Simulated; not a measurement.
# FeBiO3: parallel and opposed starts

Aim: find out whether FeBiO3 carries moments, and which collinear order costs least.

Method: PBEsol; plane-wave spin-polarised DFT, collinear, default PAW files, self-consistent single point.

## Step 1: Starting point

It takes space group R3c (No. 161, trigonal). Conventional cell: a = 5.588 Å, b = 5.588 Å, c = 13.867 Å, α = 90.00°, β = 90.00°, γ = 120.00°. Nearest to Fe lie 6 O at 1.94 to 2.12 Å. Nearest to Bi lie 6 O at 2.31 to 2.52 Å. O has 2 Fe at 1.94 to 2.12 Å and 2 Bi at 2.31 to 2.52 Å nearest. Farther neighbours and most contacts between anions are not listed.

## Step 2: Run 1 (ferro ++)

The first start has every moment pointing the same way.

input.yaml reads:

```yaml
crystal:
  lattice:
    - [2.7938, 1.6130011821, 4.6223333333]
    - [-2.7938, 1.6130011821, 4.6223333333]
    - [0.0, -3.2260023641, 4.6223333333]
  atoms:
    - { symbol: Fe, position: [0.2212, 0.2212, 0.2212], spin: 4.0 }
    - { symbol: Fe, position: [0.7212, 0.7212, 0.7212], spin: 4.0 }
    - { symbol: Bi, position: [0.0, 0.0, 0.0] }
    - { symbol: Bi, position: [0.5, 0.5, 0.5] }
    - { symbol: O, position: [0.3973, 0.5233, 0.9423] }
    - { symbol: O, position: [0.9423, 0.3973, 0.5233] }
    - { symbol: O, position: [0.5233, 0.9423, 0.3973] }
    - { symbol: O, position: [0.4423, 0.0233, 0.8973] }
    - { symbol: O, position: [0.0233, 0.8973, 0.4423] }
    - { symbol: O, position: [0.8973, 0.4423, 0.0233] }
magnetization:
  spin_polarized: true
kpoints:
  mp_grid: { grid: [8, 8, 8] }
hamiltonian:
  xc: pbesol
scf:
  occupations: { method: fermi_dirac, width: 0.05 }
  lower_state_search: "off"
checkpoint:
  write: ground.run
  compress: false
  write_wavefunctions: false
  write_every: 100000
```

Run with:

```
$ dft run input.yaml --threads 8 --pin off --max-ram 15360MiB --backend cpu --events-out ev --progress --plain --runs-dir out
```

Numbers of over 12 decimals in the logs are rounded to 6 here.

What it wrote:

```text
Engine: dft, aarch64-unknown-linux-gnu
Pseudopotentials: kind: paw
Pseudopotential: Fe, paw, valence charge 16, recommended cutoff 420 eV (normal), Fe.paw
Pseudopotential: Bi, paw, valence charge 15, recommended cutoff 420 eV (normal), Bi.paw
Pseudopotential: O, paw, valence charge 6, recommended cutoff 420 eV (normal), O.paw
Functional definition: PBEsol
  exchange = pbesol_x
  correlation = pbesol_c
Crystal: 10 atoms, lattice volume = 124.981 Å³
Basis set: ecut = 420 eV, 2427 PW (Γ)
Bands: 64, of which v1, the nominal top of the filled ones, is band 49 counted from 1 (48 counted from 0)
Symmetry: 6 space group operations
Space group: R3c (ITA 161), of the structure as read, at distance tolerance 5.0e-5 Å
Magnetic group: BNS 161.69 (UNI 1299), of the structure as read, at distance tolerance 5.0e-5 Å
k-points: 65 of 512 (time reversal used)
Non-local potential: Fe, projectors of the file, l = 0: 3, l = 1: 2, l = 2: 3, l = 3: 1
Non-local potential: Bi, projectors of the file, l = 0: 2, l = 1: 2, l = 2: 2, l = 3: 2
Non-local potential: O, projectors of the file, l = 0: 2, l = 1: 2, l = 2: 1
PAW form: soft (Blöchl's): semilocal exchange-correlation on the pseudo side does not see the compensation charge
PAW frozen core: Fe, regenerated for the run's functional, and the local potential with it (the file was generated under x = pbe(κ = 0.804, μ = 0.219515), c = pbe(β = 0.066725))
PAW frozen core: Bi, regenerated for the run's functional, and the local potential with it (the file was generated under x = pbe(κ = 0.804, μ = 0.219515), c = pbe(β = 0.066725))
PAW frozen core: O, regenerated for the run's functional, and the local potential with it (the file was generated under x = pbe(κ = 0.804, μ = 0.219515), c = pbe(β = 0.066725))
PAW one-centre angular grid: Fe, 590 points (default); XC on 64 Gauss nodes
PAW one-centre angular grid: Bi, 590 points (default); XC on 64 Gauss nodes
PAW one-centre angular grid: O, 110 points (default); XC on 64 Gauss nodes
Initial density: superposition of atomic densities (chi_scale 0.1, normalization cell, long waves kept (reshape's long-wave potential 0.01 eV rms))
Starting moments: Σ|m| = 8 μB on 2 of 10 sites
Initial wavefunctions: pseudopotential atomic-orbital guess
Functional: x = pbesol(κ = 0.804, μ = 0.123457), c = pbesol(β = 0.046)
SCF iter   1: F=—  HF=-36749.568462 eV  |F-HF|=—  |Δ(HF+E_count)|=         —  Δρ=2.45e-1 (↑5.52e-2 ↓2.45e-1)  dr2=1.04e2  dr2_m=1.40e1  M=2.991 μB ∫|m|=3.115 μB  β_m=0.30  ethr=3.10e-3  ⟨swp⟩=6.1  Hψ=29584  notcnv=0  defer=48
preconditioner: auto → Kerker (q_TF=auto, 2.620 Å⁻¹)  [metal: Δε(μ)=0.008 eV  Ē_g=15.328 eV  σ=0.050 eV  W_gap=0.04  n_scr=32 (ndim 8)  ℏωp=30.1 eV  f_vac=0.000  D(μ)=8.26/eV (n_scr^D=76)]
spin=Collinear: Kerker preconditioning applied to the charge; magnetization (m = ρ↑ − ρ↓) channel mixes plain (no charge-response kernel on spin).
SCF iter   2: F=—  HF=-36747.198583 eV  |F-HF|=—  |Δ(HF+E_count)|=    2.37e0  Δρ=9.27e-2 (↑6.28e-2 ↓9.27e-2)  dr2=2.07e1  dr2_m=7.71e-1  M=9.256 μB ∫|m|=9.256 μB  β_m=0.30  ethr=3.10e-3  ⟨swp⟩=4.0  Hψ=20042  notcnv=0  defer=526
SCF iter   3: F=—  HF=-36743.881506 eV  |F-HF|=—  |Δ(HF+E_count)|=    3.32e0  Δρ=4.10e-2 (↑3.37e-2 ↓4.10e-2)  dr2=4.70e0  dr2_m=1.56e-1  M=8.735 μB ∫|m|=8.736 μB  β_m=0.30  ethr=3.10e-3  ⟨swp⟩=2.6  Hψ=17660  notcnv=0  defer=560
SCF iter   4: F=—  HF=-36744.140008 eV  |F-HF|=—  |Δ(HF+E_count)|=   2.59e-1  Δρ=6.84e-2 (↑1.80e-2 ↓6.84e-2)  dr2=6.90e0  dr2_m=1.19e0  M=7.239 μB ∫|m|=7.249 μB  β_m=0.30  ethr=3.10e-3  ⟨swp⟩=2.6  Hψ=17532  notcnv=0  defer=613
SCF iter   5: F=—  HF=-36743.498845 eV  |F-HF|=—  |Δ(HF+E_count)|=   6.41e-1  Δρ=1.78e-2 (↑1.37e-2 ↓1.78e-2)  dr2=9.52e-1  dr2_m=3.85e-2  M=8.557 μB ∫|m|=8.558 μB  β_m=0.30  ethr=3.10e-3  ⟨swp⟩=2.8  Hψ=16054  notcnv=0  defer=587
Mixer restart at iter 5: flushing history
spin-set hold released at iteration 5 (the charge has settled, or the pull on large starting moments outlasts its swing): the magnetisation degrees of freedom join the quasi-Newton model from the next iteration; the mixer history was flushed
SCF iter   6: F=—  HF=-36743.377773 eV  |F-HF|=—  |Δ(HF+E_count)|=   1.21e-1  Δρ=7.18e-3 (↑6.52e-3 ↓7.18e-3)  dr2=3.96e-2  dr2_m=4.18e-2  M=8.296 μB ∫|m|=8.299 μB  β_m=0.31  ethr=9.71e-4  ⟨swp⟩=2.0  Hψ=11690  notcnv=0  defer=583
SCF iter   7: F=—  HF=-36743.388838 eV  |F-HF|=—  |Δ(HF+E_count)|=   1.11e-2  Δρ=6.00e-3 (↑5.49e-3 ↓6.00e-3)  dr2=2.63e-2  dr2_m=3.13e-2  M=8.252 μB ∫|m|=8.255 μB  β_m=0.36  ethr=4.04e-5  ⟨swp⟩=1.7  Hψ=8259  notcnv=0  defer=583
SCF iter   8: F=—  HF=-36743.405361 eV  |F-HF|=—  |Δ(HF+E_count)|=   1.65e-2  Δρ=4.74e-3 (↑3.26e-3 ↓4.74e-3)  dr2=1.49e-2  dr2_m=1.65e-2  M=8.134 μB ∫|m|=8.142 μB  β_m=0.65  ethr=2.68e-5  ⟨swp⟩=2.1  Hψ=10547  notcnv=0  defer=583
SCF iter   9: F=—  HF=-36743.411518 eV  |F-HF|=—  |Δ(HF+E_count)|=   6.16e-3  Δρ=8.19e-4 (↑8.19e-4 ↓8.12e-4)  dr2=2.80e-3  dr2_m=1.37e-5  M=8.016 μB ∫|m|=8.029 μB  β_m=0.90  ethr=1.52e-5  ⟨swp⟩=2.5  Hψ=12481  notcnv=0  defer=583
SCF iter  10: F=—  HF=-36743.411452 eV  |F-HF|=—  |Δ(HF+E_count)|=   6.61e-5  Δρ=3.30e-4 (↑3.23e-4 ↓3.30e-4)  dr2=2.74e-4  dr2_m=3.16e-5  M=7.978 μB ∫|m|=7.992 μB  β_m=0.95  ethr=2.86e-6  ⟨swp⟩=1.1  Hψ=8010  notcnv=0  defer=583
SCF iter  11: F=—  HF=-36743.411440 eV  |F-HF|=—  |Δ(HF+E_count)|=   1.23e-5  Δρ=1.50e-4 (↑1.14e-4 ↓1.50e-4)  dr2=5.79e-5  dr2_m=1.41e-6  M=7.967 μB ∫|m|=7.981 μB  β_m=0.83  ethr=2.79e-7  ⟨swp⟩=2.1  Hψ=14204  notcnv=0  defer=583
SCF iter  12: F=—  HF=-36743.411431 eV  |F-HF|=—  |Δ(HF+E_count)|=   8.90e-6  Δρ=7.11e-5 (↑3.43e-5 ↓7.11e-5)  dr2=8.76e-6  dr2_m=1.26e-6  M=7.966 μB ∫|m|=7.980 μB  β_m=0.91  ethr=5.91e-8  ⟨swp⟩=2.0  Hψ=11323  notcnv=0  defer=583
SCF iter  13: F=—  HF=-36743.411431 eV  |F-HF|=—  |Δ(HF+E_count)|=   8.63e-8  Δρ=1.66e-5 (↑7.12e-6 ↓1.66e-5)  dr2=5.46e-7  dr2_m=7.82e-8  M=7.966 μB ∫|m|=7.979 μB  β_m=0.96  ethr=8.94e-9  ⟨swp⟩=2.1  Hψ=11318  notcnv=0  defer=583
SCF iter  14: F=—  HF=-36743.411431 eV  |F-HF|=—  |Δ(HF+E_count)|=   2.90e-8  Δρ=8.77e-6 (↑3.42e-6 ↓8.77e-6)  dr2=1.23e-7  dr2_m=2.39e-8  M=7.966 μB ∫|m|=7.979 μB  β_m=0.98  ethr=5.57e-10  ⟨swp⟩=2.2  Hψ=13900  notcnv=0  defer=583
SCF iter  15: F=-36743.411431 eV  HF=-36743.411431 eV  |F-HF|=3.99e-8  |Δ(HF+E_count)|=   3.94e-9  Δρ=5.47e-6 (↑1.40e-6 ↓5.47e-6)  dr2=4.55e-8  dr2_m=6.18e-9  M=7.966 μB ∫|m|=7.979 μB  ethr=1.02e-10  ⟨swp⟩=2.0  Hψ=15266  notcnv=0
SCF 1 converged in 15 iterations: F = -36743.411431 eV  dr2 = 4.55e-8
  greatest PAW one-centre occupation: 1.003 electrons in one spin orbital (limit 2), on the Fe atom at site 1 (counted from 0), in its partial waves of l = 1
SCF converged after 15 iterations
Magnetization: 7.9658 μB (52.9829 up, 45.0171 down)
Absolute magnetization: 7.9791 μB (∫|ρ↑−ρ↓|, with the PAW one-centre terms)
Spin contamination: 0.0677 ħ² per cell (⟨S²⟩ above its minimum at these occupations)
Per-site moments (μB) at R_I (Å): [(3.127521, 0.800405), (3.127521, 0.800405), (0.013559, 0.954610), (0.013559, 0.954610), (0.141510, 0.800405), (0.141510, 0.800405), (0.141510, 0.800405), (0.141510, 0.800405), (0.141510, 0.800405), (0.141510, 0.800405)]
Free energy (F): -36743.411431 eV
Harris-Foulkes:  -36743.411431 eV  (|F-HF|=3.99e-8)
Internal energy: -36743.353414 eV  (E = F + TS)
E sigma→0 (E₀):  -36743.382422 eV
Entropy (-TS):   -0.058017 eV (-5.802 meV/atom)
Fermi energy:    12.038366 eV
--- Per-component energies (eV) ---
  E_band       = -739.793543
  E_kinetic    = 2322.053960
  E_local      = -10014.104010  (includes V_loc(G=0)·N_el)
  E_nonlocal   = 1874.553090
  E_hartree    = 3800.908856
  E_xc         = -966.421433
  E_vxc        = -1144.448290  (∫ρ·V_xc dr)
  E_paw        = -24601.071237  (= ΣΔE_a)
  E_vpaw       = -1379.667553  (= ΣTr[D̂ρ^β])
  E_aug_tail   = 0.015480  (compensation charges beyond the density's cutoff)
  E_ewald      = -9160.037755
  E_core_change = 0.749635  (= ΣΔE_core)
  E_smearing   = -0.058017  (= −TS)
  E_closure    = -0.000000  (closes the sum)
  Σ components = -36743.411431   (vs F -36743.411431, Δ=0.00e0)
```

It took 24 s on 8 threads of Arm Neoverse V1, shared host; peak memory 1.1 GiB; 3.1 min of CPU time.

Reading the cycles: dr2 is the Hartree energy of the density residual (eV), the measure of convergence; HF is the Harris–Foulkes estimate of the energy, which meets the free energy F at convergence.

Site moment by atom:

```csv
atom,site moment (μB)
Fe1,3.13
Fe2,3.13
Bi3,0.01
Bi4,0.01
O5,0.14
O6,0.14
O7,0.14
O8,0.14
O9,0.14
O10,0.14
```

The run ends ferromagnetic, with moments up to 3.13 μB.

## Step 3: Order 2, typed as antiferro +−

Now an order with opposed moments, at the same cutoff and smearing.

Edit input.yaml of step 2 so:

```diff
@@ -7,3 +7,3 @@
     - { symbol: Fe, position: [0.2212, 0.2212, 0.2212], spin: 4.0 }
-    - { symbol: Fe, position: [0.7212, 0.7212, 0.7212], spin: 4.0 }
+    - { symbol: Fe, position: [0.7212, 0.7212, 0.7212], spin: -4.0 }
     - { symbol: Bi, position: [0.0, 0.0, 0.0] }
```

What it wrote:

```text
[...]
Crystal: 10 atoms, lattice volume = 124.981 Å³
Basis set: ecut = 420 eV, 2427 PW (Γ)
Bands: 64, of which v1, the nominal top of the filled ones, is band 49 counted from 1 (48 counted from 0)
Symmetry: 3 space group operations
[...]
k-points: 90 of 512 (time reversal used)
[...]
Starting moments: Σ|m| = 8 μB on 2 of 10 sites
Starting magnetic order: altermagnet, g-wave, bulk spin-momentum locking; spin-degenerate planes through Γ normal to [0 1 -1], [1 -1 0], [1 0 -1] of the run's lattice
[...]
SCF iter   1: F=—  HF=-36749.831865 eV  |F-HF|=—  |Δ(HF+E_count)|=         —  Δρ=1.65e-1 (↑1.65e-1 ↓1.65e-1)  dr2=9.56e1  dr2_m=1.07e1  M=-0.000 μB ∫|m|=3.825 μB  β_m=0.30  ethr=3.10e-3  ⟨swp⟩=6.0  Hψ=41477  notcnv=0  defer=62
[...]
SCF iter   2: F=—  HF=-36747.294624 eV  |F-HF|=—  |Δ(HF+E_count)|=    2.54e0  Δρ=7.36e-2 (↑7.36e-2 ↓7.36e-2)  dr2=1.75e1  dr2_m=7.37e-1  M=0.000 μB ∫|m|=8.630 μB  β_m=0.30  ethr=3.10e-3  ⟨swp⟩=4.0  Hψ=27918  notcnv=0  defer=720
[...]
spin=Collinear: Resta preconditioning applied to the charge; magnetization (m = ρ↑ − ρ↓) channel mixes plain (no charge-response kernel on spin).
SCF iter   3: F=—  HF=-36744.400958 eV  |F-HF|=—  |Δ(HF+E_count)|=    2.89e0  Δρ=3.71e-2 (↑3.71e-2 ↓3.71e-2)  dr2=4.07e0  dr2_m=2.73e-1  M=-0.000 μB ∫|m|=8.347 μB  β_m=0.30  ethr=3.10e-3  ⟨swp⟩=3.0  Hψ=24780  notcnv=0  defer=718
[...]
SCF iter  13: F=-36744.045834 eV  HF=-36744.045835 eV  |F-HF|=4.91e-8  |Δ(HF+E_count)|=   8.86e-9  Δρ=4.74e-6 (↑4.74e-6 ↓3.98e-6)  dr2=6.32e-8  dr2_m=5.97e-9  M=0.000 μB ∫|m|=8.117 μB  ethr=1.02e-10  ⟨swp⟩=3.0  Hψ=25131  notcnv=0
SCF 1 converged in 13 iterations: F = -36744.045834 eV  dr2 = 6.32e-8
[...]
SCF converged after 13 iterations
Magnetization: 0.0000 μB (49.0000 up, 49.0000 down)
Absolute magnetization: 8.1207 μB (∫|ρ↑−ρ↓|, with the PAW one-centre terms)
[...]
Per-site moments (μB) at R_I (Å): [(3.428091, 0.800405), (-3.428084, 0.800405), (-0.000672818, 0.954610), (0.000672645, 0.954610), (0.064986, 0.800405), (0.064986, 0.800405), (0.064986, 0.800405), (-0.064989, 0.800405), (-0.064989, 0.800405), (-0.064989, 0.800405)]
Free energy (F): -36744.045834 eV
[...]
Internal energy: -36744.045793 eV  (E = F + TS)
E sigma→0 (E₀):  -36744.045814 eV
Entropy (-TS):   -0.000042 eV (-0.004 meV/atom)
Fermi energy:    11.849261 eV
[...]
```

It took 29 s on 8 threads; peak memory 1.3 GiB; 3.8 min of CPU time.

Site moment by atom:

```csv
atom,site moment (μB)
Fe1,3.43
Fe2,-3.43
Bi3,0.00
Bi4,0.00
O5,0.06
O6,0.06
O7,0.06
O8,-0.06
O9,-0.06
O10,-0.06
```

The run ends antiferromagnetic, with moments up to 3.43 μB, 63.4 meV an atom below the first run in free energy.

## Step 4: Start 3: antiferro q=(0,1/2,1/2) +−+−

Wavevectors q are in fractions of the reciprocal vectors of the first cell as typed.

The cell is doubled to 20 atoms to hold this order.

input.yaml reads:

```yaml
crystal:
  lattice:
    - [2.7938, 1.6130011821, 4.6223333333]
    - [-5.5876, 3.2260023642, 9.2446666666]
    - [-2.7938, -1.613001182, 9.2446666666]
  atoms:
    - { symbol: Fe, position: [0.2212, 0.0, 0.2212], spin: 4.0 }
    - { symbol: Fe, position: [0.2212, 0.5, 0.2212], spin: -4.0 }
    - { symbol: Fe, position: [0.7212, 0.0, 0.7212], spin: 4.0 }
    - { symbol: Fe, position: [0.7212, 0.5, 0.7212], spin: -4.0 }
    - { symbol: Bi, position: [0.0, 0.0, 0.0] }
    - { symbol: Bi, position: [0.0, 0.5, 0.0] }
    - { symbol: Bi, position: [0.5, 0.0, 0.5] }
    - { symbol: Bi, position: [0.5, 0.5, 0.5] }
    - { symbol: O, position: [0.3973, 0.7905, 0.9423] }
    - { symbol: O, position: [0.3973, 0.2905, 0.9423] }
    - { symbol: O, position: [0.9423, 0.937, 0.5233] }
    - { symbol: O, position: [0.9423, 0.437, 0.5233] }
    - { symbol: O, position: [0.5233, 0.2725, 0.3973] }
    - { symbol: O, position: [0.5233, 0.7725, 0.3973] }
    - { symbol: O, position: [0.4423, 0.563, 0.8973] }
    - { symbol: O, position: [0.4423, 0.063, 0.8973] }
    - { symbol: O, position: [0.0233, 0.2275, 0.4423] }
    - { symbol: O, position: [0.0233, 0.7275, 0.4423] }
    - { symbol: O, position: [0.8973, 0.2095, 0.0233] }
    - { symbol: O, position: [0.8973, 0.7095, 0.0233] }
magnetization:
  spin_polarized: true
kpoints:
  mp_grid: { grid: [8, 4, 8] }
hamiltonian:
  xc: pbesol
scf:
  occupations: { method: fermi_dirac, width: 0.05 }
  lower_state_search: "off"
checkpoint:
  write: ground.run
  compress: false
  write_wavefunctions: false
  write_every: 100000
```

What it wrote:

```text
[...]
Free energy (F): -73487.636422 eV
[...]
Internal energy: -73487.626043 eV  (E = F + TS)
E sigma→0 (E₀):  -73487.631233 eV
Entropy (-TS):   -0.010379 eV (-0.519 meV/atom)
Fermi energy:    12.033354 eV
[...]
[key lines of the parts left out:]
SCF converged after 15 iterations
Magnetization: 0.0000 μB (98.0000 up, 98.0000 down)
```

Run time: 68 s. Hardware: 8 threads; peak memory 3.5 GiB; 8.9 min of CPU time.

Site moment by atom:

```csv
atom,site moment (μB)
Fe1,3.46
Fe2,-3.46
Fe3,3.46
Fe4,-3.46
Bi5,0.00
Bi6,0.00
Bi7,0.00
Bi8,0.00
O9,-0.07
O10,0.07
O11,0.17
O12,-0.17
O13,-0.07
O14,0.07
O15,-0.17
O16,0.17
O17,0.07
O18,-0.07
O19,-0.07
O20,0.07
```

The run ends antiferromagnetic, with moments up to 3.46 μB, 40.7 meV an atom below the first run in free energy.

## Step 5: Run 4 (antiferro q=(0,0,1/2) +−+−)

The density is converged from the given moments; the state reached depends on that start.

This order needs a doubled cell of 20 atoms.

This run holds the same structure in another cell (b 11.274 → 5.637 Å, c 9.791 → 11.274 Å, α 29.7 → 59.4°, β 54.1 → 59.4°).

input.yaml reads:

```yaml
crystal:
  lattice:
    - [2.7938, 1.6130011821, 4.6223333333]
    - [-2.7938, 1.6130011821, 4.6223333333]
    - [0.0, -6.4520047282, 9.2446666666]
  atoms:
    - { symbol: Fe, position: [0.2212, 0.2212, 0.1106], spin: 4.0 }
    - { symbol: Fe, position: [0.2212, 0.2212, 0.6106], spin: -4.0 }
    - { symbol: Fe, position: [0.7212, 0.7212, 0.3606], spin: 4.0 }
    - { symbol: Fe, position: [0.7212, 0.7212, 0.8606], spin: -4.0 }
    - { symbol: Bi, position: [0.0, 0.0, 0.0] }
    - { symbol: Bi, position: [0.0, 0.0, 0.5] }
    - { symbol: Bi, position: [0.5, 0.5, 0.25] }
    - { symbol: Bi, position: [0.5, 0.5, 0.75] }
    - { symbol: O, position: [0.3973, 0.5233, 0.47115] }
    - { symbol: O, position: [0.3973, 0.5233, 0.97115] }
    - { symbol: O, position: [0.9423, 0.3973, 0.26165] }
    - { symbol: O, position: [0.9423, 0.3973, 0.76165] }
    - { symbol: O, position: [0.5233, 0.9423, 0.19865] }
    - { symbol: O, position: [0.5233, 0.9423, 0.69865] }
    - { symbol: O, position: [0.4423, 0.0233, 0.44865] }
    - { symbol: O, position: [0.4423, 0.0233, 0.94865] }
    - { symbol: O, position: [0.0233, 0.8973, 0.22115] }
    - { symbol: O, position: [0.0233, 0.8973, 0.72115] }
    - { symbol: O, position: [0.8973, 0.4423, 0.01165] }
    - { symbol: O, position: [0.8973, 0.4423, 0.51165] }
magnetization:
  spin_polarized: true
kpoints:
  mp_grid: { grid: [8, 8, 4] }
hamiltonian:
  xc: pbesol
scf:
  occupations: { method: fermi_dirac, width: 0.05 }
  lower_state_search: "off"
checkpoint:
  write: ground.run
  compress: false
  write_wavefunctions: false
  write_every: 100000
```

What it wrote:

```text
[...]
Crystal: 20 atoms, lattice volume = 249.961 Å³
Basis set: ecut = 420 eV, 4863 PW (Γ)
Bands: 128, of which v1, the nominal top of the filled ones, is band 98 counted from 1 (97 counted from 0)
Symmetry: 1 space group operations
[...]
k-points: 132 of 256 (time reversal used)
[...]
Starting moments: Σ|m| = 16 μB on 4 of 20 sites
[...]
Free energy (F): -73487.411826 eV
[...]
Internal energy: -73487.398732 eV  (E = F + TS)
E sigma→0 (E₀):  -73487.405279 eV
Entropy (-TS):   -0.013094 eV (-0.655 meV/atom)
Fermi energy:    12.011551 eV
[...]
[key lines of the parts left out:]
SCF converged after 18 iterations
Magnetization: 0.0000 μB (98.0000 up, 98.0000 down)
```

Elapsed: 2.2 min, on 8 threads; peak memory 4.7 GiB.

The run ends antiferromagnetic, with moments up to 3.46 μB, 29.4 meV an atom below the first run in free energy.

## Step 6: Ranking

Lowest of the starts tried; no proof of the ground state. Ranking, by row:

```csv
typed order,final state,order kept,energy over the lowest (meV an atom),energy (meV a magnetic atom),largest moment (μB),net moment (μB a cell),atoms
antiferro +-,antiferromagnetic,yes,0,0,3.428,0,10
"antiferro q=(0,1/2,1/2) +-+-",antiferromagnetic,yes,22.76,113.8,3.458,0,20
"antiferro q=(0,0,1/2) +-+-",antiferromagnetic,yes,33.99,170,3.458,0,20
ferro ++,ferromagnetic,yes,63.44,317.2,3.128,7.966,10
```

## Step 7: Summary of results

```json
{
  "lowest state found": "antiferromagnetic (typed antiferro +−)",
  "largest site moment in that state": "3.43 μB",
  "net moment a cell in that state": "0 μB",
  "next state": "antiferromagnetic, 114 meV a magnetic atom higher"
}
```

Of the runs that finished, the antiferromagnetic state from the start «antiferro +−» lies lowest, with moments up to 3.43 μB, 114 meV a magnetic atom below the next, another antiferromagnetic state. The moment on Fe1 and its copies runs from 3.13 to 3.46 μB over the orders, a modest change.

**Limits.** Only free energies at a smearing of 0.05 eV are compared; with states at the Fermi level the differences shift at zero width. Only 4 distinct collinear end states were compared; further patterns, canted and longer-period orders are not in the ranking. The cell is a database entry; whether it is the phase that this substance takes at low temperature was not checked, so the results belong to this structure alone. The program's own search for lower states was off in the run that this rests on.

[Logs and program files are shortened in this print: banners, set-up blocks, solver, clock and traceback lines can be left out without a mark of their own.]

[Logs are printed without paths, hosts, clocks, repeated set-up lines and the standing remarks that a program may print on its own settings, such as how far it seeks lower states.]

[Hosts, paths, dates, database ids (printed as entryN), source tags and the programs' standing remarks are cut or masked in the printed files.]

[Where a cell is said to come from a database of computed structures, the database is the Materials Project.]
